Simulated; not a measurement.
In doubt: masses and optical values from hybrid runs of this build are listed as unsure (in some of the runs), which bears on the screening that GW takes from such a start.

Consider GaAs (F-43m).

```
Ga As
1.0
     0.00000    2.82685    2.82685
     2.82685    0.00000    2.82685
     2.82685    2.82685    0.00000
Ga As
1 1
Direct
  0.00000 0.00000 0.00000
  0.25000 0.25000 0.25000
```

The cell and positions come from the Crystallography Open Database and are kept as given unless a step says otherwise.

Gaps computed with an electronic-structure code without a self-energy: HSE06 1.47 eV.

What gap should G0W0 on HSE06 give (8×8×8 mesh, 405 empty bands, screening to 250 eV, hard PAW files)?

About 1.69 eV: on its mesh the run moves the gap from 1.42 eV by +0.27 eV. Bands and cutoff are finite, so the gap is not at the basis limit. The miss can reach some tenths of an eV and take either sign; the mesh is an error of its own. The many-body steps are scalar-relativistic: spin-orbit coupling is not in them.

What the underlying runs cost (HSE06, GaAs, 2 atoms), all on 1 × NVIDIA H100 80GB HBM3 (shared by up to 6 runs) with 3 threads of AMD EPYC 7R13 (Zen 3), shared host:

| run | k-mesh | cutoff | empty bands | screening cutoff | frequencies | wall time |
| --- | --- | --- | --- | --- | --- | --- |
| SCF and bands | 4×4×4 | 420 eV | – | – | – | 21 s |
| G0W0 | 8×8×8 | 1020 eV | 405 | 250 eV | contour deformation | 8.7 min |

[Paths, hosts, dates, memory and timing lines, banners, echoed tables and standing remarks are left out of the program output.]

[Logs are printed without paths, hosts, clocks, repeated set-up lines and the standing remarks that a program may print on its own settings, such as how far it seeks lower states.]

[Runs of the session that timed out or met a known fault of the program may be left out.]

[Cells called generated may have been cut or substituted from an entry of the Crystallography Open Database or the Materials Project.]

[Hosts, paths, dates, database ids (printed as entryN), source tags and the programs' standing remarks are cut or masked in the printed files.]
